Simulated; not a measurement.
# H_i (bond centre, by O) in BaTiO3 (R3m), charge +1, part 2 of 2

Aim: the structure, spin and electronic states of H_i (bond centre, by O) in BaTiO3 (R3m) with charge +1. The model is a cell of 40 host atoms with 1 H put in.

Plane-wave PAW DFT, LDA; relaxation and single points of a defect supercell at fixed charge in a uniform background.

So far: Starting point; Geometry, LDA.

## Step 3: Single point

Level of this step: plane-wave PAW DFT, LDA; single point of a charged defect supercell on the structure relaxed with LDA; PAW set soft_1.

This run also reports how far each state near the gap is spread.

qp1.point/input.yaml reads:

```yaml
crystal:
  checkpoint: "../qp1.relax.run"
  host: checkpoint
total_charge: 1
basis:
  ecutwfc: 420
  xc_grid: 2
hamiltonian:
  xc: lda
  pseudopotentials: { kind: paw, paw: { folder: soft_1 }, xc_functional: pbe }
kpoints:
  mp_grid: { grid: [1, 1, 1], shift: [0.25, 0.25, 0.25] }
scf:
  occupations: { method: fixed }
  max_iter: 100
output:
  forces: true
  eigenvalues: true
  charged_corrections:
    epsilon: [6.34, 6.34, 6.04]
    static_epsilon: [86.5, 86.5, 48.1]
    defect_position: [0.750572, 0.750572, 0.373264]
  eigenstates: { localisation: true }
  populations: true
  band_densities: [{ bands: [v1, v1] }, { bands: [c1, c1] }]
  write_density: true
  write_potential: true
  volumetric_format: npy
  elf: true
checkpoint:
  write: "../qp1.point.run"
  compress: false
  write_wavefunctions: false
  write_every: 100000
```

Started as:

```console
> dft run input.yaml --threads 4 --pin off --max-ram 15073MiB --backend cpu --events-out ev --progress --plain --runs-dir out
```

Numbers of over 12 decimals in the logs are rounded to 6 here.

The program printed:

```text
[...]
crystal.checkpoint: the structure is that of <dir>, a `relax` run, at its step 14: its result, under lda at a charge of 1 e; 41 atoms read, 0 with a starting moment; no density is read with it (checkpoint.read); crystal.structure_sha256 for this input is
[...]
Crystal: 41 atoms, lattice volume = 491.293 Å³
Basis set: ecut = 420 eV, 9651 PW (Γ), exchange–correlation on 108×108×108 points (8 copies of the dense FFT grid, shifted against one another)
Bands: 201, of which v1, the nominal top of the filled ones, is band 160 counted from 1 (159 counted from 0)
Symmetry: 1 space group operations
[...]
k-points: 1
[...]
SCF iter   1: F=—  HF=-79268.218141 eV  |F-HF|=—  |Δ(HF+E_count)|=         —  Δρ=5.14e-2  dr2=1.44e1  ethr=3.10e-3  ⟨swp⟩=5.0  Hψ=628  notcnv=0  defer=38
[...]
SCF iter  12: F=-79264.644611 eV  HF=-79264.644611 eV  |F-HF|=4.19e-8  |Δ(HF+E_count)|=   1.83e-8  Δρ=3.71e-6  dr2=7.03e-8  ethr=3.13e-11  ⟨swp⟩=17.0  Hψ=1630  notcnv=0
SCF 1 converged in 12 iterations: F = -79264.644611 eV  dr2 = 7.03e-8
[...]
SCF converged after 12 iterations
Free energy (F): -79264.644611 eV
[...]
Internal energy: -79264.644611 eV  (E = F + TS)
E sigma→0 (E₀):  -79264.644611 eV
Fermi energy:    10.327313 eV
[...]
--- Forces (eV/Å), atoms counted from 1 ---
  atom   1  Ba     0.00179726    -0.00118970    -0.00246701
  atom   2  Ti    -0.00841023    -0.00632157     0.00495743
  [... 12 atoms left out ...]
  atom  15  O     -0.00074851    -0.00420229     0.00019639
  [... 7 atoms left out ...]
  atom  23  O     -0.00079374     0.00161479     0.00350424
  [... 2 atoms left out ...]
  atom  26  Ba     0.00124478    -0.00172298     0.00528838
  [... 5 atoms left out ...]
  atom  32  Ti    -0.00187424     0.00413764     0.00502712
  atom  33  O      0.00559658    -0.00254446    -0.00040317
  atom  34  O      0.00657322     0.00916994    -0.00118667
  atom  35  O      0.01257021     0.01017632     0.00613867
  atom  36  Ba     0.00139513    -0.00181631     0.00308918
  atom  37  Ti    -0.00077360     0.00001113     0.00485492
  [... 3 atoms left out ...]
  atom  41  H     -0.01263473    -0.00630289    -0.01095926
  max |Σ_I F_I| component: 6.13e-5 eV/Å
[...]
F Makov-Payne    = n/a  (the rows are of the electrons' constant alone; dft place-levels tells what screens the charge)
[...]
--- Band table (eV) ---
[...]
--- Löwdin populations: 41 sites ---
  site symbol       q [e]
     0     Ba      8.2054
     1     Ti     10.8256
  [... 12 atoms left out ...]
    14      O      6.8293
  [... 7 atoms left out ...]
    22      O      6.8473
  [... 2 atoms left out ...]
    25     Ba      8.2082
  [... 5 atoms left out ...]
    31     Ti     10.8234
    32      O      6.8328
    33      O      6.7906
    34      O      6.8652
    35     Ba      8.2079
    36     Ti     10.8065
  [... 3 atoms left out ...]
    40      H      0.7074
  spilling = 0.008980 (of n_electrons = 320.000000)
--- Band densities, each state counted as filled ---
  window                                       electrons  max residual (eV)  cut levels
  bands: [v1, v1]                               2.000000            9.5e-10           0
  bands: [c1, c1]                               2.000000             4.6e-4           0
```

The job ended after 11 s (4 threads of Arm Neoverse V1, shared host; peak memory 0.85 GiB; 39 s of CPU time).

From eigenstates.tsv, first k-point; energies on the run's zero. The participation number counts the atoms that a state is spread over, of 41; bands count from 0.

```csv
spin,band,energy (eV),occupation,participation,largest share on,share
both,154,10.050,2.00,23.7,O14,0.07
both,155,10.098,2.00,13.9,O29,0.15
both,156,10.224,2.00,17.0,O30,0.09
both,157,10.253,2.00,21.0,O4,0.08
both,158,10.317,2.00,21.1,O18,0.07
both,159,10.327,2.00,19.2,O23,0.07
both,160,13.001,0.00,7.5,Ti37,0.21
both,161,13.161,0.00,11.2,Ti32,0.17
both,162,13.213,0.00,12.6,Ti12,0.14
both,163,13.280,0.00,11.5,Ti2,0.16
both,164,13.290,0.00,9.4,Ti7,0.18
```

Under LDA at one point at (¼, ¼, ¼), the highest filled state is spread over 19 of 41 atoms, and the lowest empty one, 2.67 eV above it, is spread over 8 of 41 atoms.

Valence electrons by atom (Löwdin), nearest atoms first, with the excess over far atoms of the same element, which can also hold differences between inequivalent host sites (the log counts sites from 0):

```csv
atom,distance from the centre (Å),electrons,excess
O34,0.93,6.791,-0.066
H41,1.11,0.707,-
Ti32,1.17,10.823,0.002
O35,2.08,6.865,0.008
O33,2.18,6.833,-0.024
O15,2.26,6.829,-0.028
O23,2.29,6.847,-0.010
Ba26,2.98,8.208,0.004
```

Smooth density of the highest filled band in the ac plane at fractional y = 0.751, through the centre, with atoms of Ti and O and H within 0.45 Å of it.

Ten steps, logarithmic in the rise over the least value, from '0' (0.00 × 1e-2 Å⁻³) to '9' (9.61 × 1e-2 Å⁻³), each cell a mean:
```
0014675310000013331000
0002311100000001000000
0000100000000000000000
1000000001221000000001
6200001102672001110015
9300011102993001110039
5000000000450000000025
0000000000000000000001
0000000000000000000000
0000000000000000000000
0000232100000000000000
0000122100000000000000
0000000000000000000000
0000000000000000000000
3000000000000000000013
8200011001670000010028
9200111013993001110028
3100000001550001100003
1000000000100000000001
0000000000000000000000
0002322200000001011000
0014676310000013332000
```
Columns run along a (7.9 Å), rows up along c (7.9 Å). Atoms in or near the plane, at fractional coordinates: Ti at (0.24, 0.26), O at (0.24, 0.49), O at (0.50, 0.24), Ti at (0.25, 0.75), O at (0.24, 0.99), O at (0.49, 0.74), Ti at (0.73, 0.23), O at (0.75, 0.49), O at (0.99, 0.26), Ti at (0.75, 0.75), O at (0.75, 0.99), O at (0.99, 0.74), H at (0.87, 0.45).

Smooth density of the lowest empty band in the ac plane at fractional y = 0.751, through the centre, with atoms of Ti and O and H within 0.45 Å of it.

Ten steps, logarithmic in the rise over the least value, from '0' (0.00 Å⁻³) to '9' (0.39 Å⁻³), each cell a mean:
```
0001432100000002121100
0001211221000123123210
1123424432101345345420
3335767753222368788521
5435889742343359998413
5213798611441148997214
4126888742551369898425
3235644531221356455312
2223312320011233122101
1122213310000121011001
1113556410000001232111
1002545310000001322321
1001211211100001111322
2124414432100132133222
4236878743221356465313
4126999632342479897314
4126998521331169984124
3247878743421379996323
1245526542201478686411
0123203321001355144310
0112113210001232022100
0012334200000011121000
```
Columns run along a (7.9 Å), rows up along c (7.9 Å). Atoms in or near the plane, at fractional coordinates: Ti at (0.24, 0.26), O at (0.24, 0.49), O at (0.50, 0.24), Ti at (0.25, 0.75), O at (0.24, 0.99), O at (0.49, 0.74), Ti at (0.73, 0.23), O at (0.75, 0.49), O at (0.99, 0.26), Ti at (0.75, 0.75), O at (0.75, 0.99), O at (0.99, 0.74), H at (0.87, 0.45).

Valence density in the ac plane at fractional y = 0.751, through the centre, with atoms of Ti and O and H within 0.45 Å of it. It is the smooth field of the valence electrons, not physical close to the nuclei.

Ten even steps from '0' (0 e/Å³) to '9' (11 e/Å³), each cell a mean:
```
0000363000000002541000
0000121000000001210000
0000000000000000000000
0000122000110001320000
3100386201341003872013
6200498202562004982026
3100243101331001431013
0000010000000000000000
0000000000000000000000
0000121000000001210000
0000364100000002641000
0000254100000002542100
0000121000000001211000
0000000000000000000000
1000232000110000100001
5201585101341013520015
5201696101563027951025
2000242001231015841001
0000000000000001210000
0000000000000000000000
0000121000000001210000
0000363100000003641000
```
Columns run along a (7.9 Å), rows up along c (7.9 Å). Atoms in or near the plane, at fractional coordinates: Ti at (0.24, 0.26), O at (0.24, 0.49), O at (0.50, 0.24), Ti at (0.25, 0.75), O at (0.24, 0.99), O at (0.49, 0.74), Ti at (0.73, 0.23), O at (0.75, 0.49), O at (0.99, 0.26), Ti at (0.75, 0.75), O at (0.75, 0.99), O at (0.99, 0.74), H at (0.87, 0.45).

## Step 4: A series in k-mesh

qp1.s0/input.yaml reads:

```yaml
crystal:
  checkpoint: "../qp1.relax.run"
  host: checkpoint
total_charge: 1
basis:
  ecutwfc: 420
  xc_grid: 2
hamiltonian:
  xc: lda
  pseudopotentials: { kind: paw, paw: { folder: soft_1 }, xc_functional: pbe }
kpoints:
  mp_grid: { grid: [1, 1, 1] }
scf:
  occupations: { method: fermi_dirac, width: 0.01 }
  max_iter: 100
output:
  forces: true
  eigenvalues: true
  charged_corrections:
    epsilon: [6.34, 6.34, 6.04]
    static_epsilon: [86.5, 86.5, 48.1]
    defect_position: [0.750572, 0.750572, 0.373264]
checkpoint:
  write: "../qp1.s0.run"
  compress: false
  write_wavefunctions: false
  write_every: 100000
```

Single points on the same structure, on Arm Neoverse V1, shared host:

```csv
setting,threads,energy less the last (eV),largest force (eV/Å),SCF cycles,time,peak memory (GiB)
1x1x1 Gamma,4,4.8616,2.399,10,4.1 s,0.62
1x1x1 zone corner,4,-2.1890,1.403,9,4.3 s,0.84
2x2x2 Gamma,4,0.0614,0.133,9,24 s,2.5
2x2x2 shifted,4,-0.0553,0.133,9,27 s,2.0
3x3x3 Gamma,4,0.0000,0.086,9,87 s,2.6
```

## Step 5: What came out

```json
{
  "charge": "+1",
  "total moment": "none, the run has no spin polarisation",
  "energy gained in the first finished relaxation of this state as set up": "10.48 eV, from the start as set up",
  "largest displacement from the places given at the start": "1.11 Å",
  "neighbours of H41": "O 0.99, O 1.80, Ti 2.08, Ba 2.36, Ba 2.39, O 2.45 Å",
  "highest filled state at the first k-point": "spread over 19 of 41 atoms",
  "lowest empty state at the first k-point": "2.67 eV above it, spread over 8 of 41 atoms"
}
```

**Reading.** At charge +1 the cell relaxes by 10.48 eV from its start (a figure that depends in part on that start) in its first finished relaxation; after the last one (LDA) atoms stand up to 1.11 Å from the places given at the start; at the first k-point the highest filled state is spread over 19 of 41 atoms and the lowest empty one lies 2.67 eV above it. The energy fell by 10.480 eV from the randomly displaced start; against the sites as typed, H41 ends farthest off, by 1.11 Å, once the mean shift is taken out. H41 ends 1.11 Å from where it was put, so the defect's name tells the start alone. What this leaves open: one k-point off the zone centre stands for the whole zone; the images are only 7.9 Å apart; the static dielectric constant is over ten times the electronic one, which points to a soft mode and may be far too large; LDA makes the gap too small and tends to spread out bound carriers; spin–orbit coupling, which can matter with heavy atoms, is left out.

[Logs are printed without paths, hosts, clocks, repeated set-up lines and the standing remarks that a program may print on its own settings, such as how far it seeks lower states.]

[Hosts, paths, dates, database ids (printed as entryN), source tags and the programs' standing remarks are cut or masked in the printed files.]

[A defect's name tells the site on which it was built; relaxed atoms can leave that site.]

[For some hosts the program warned that the k-mesh of the response run may be too coarse for force constants and the static dielectric constant; such warnings are not shown here.]
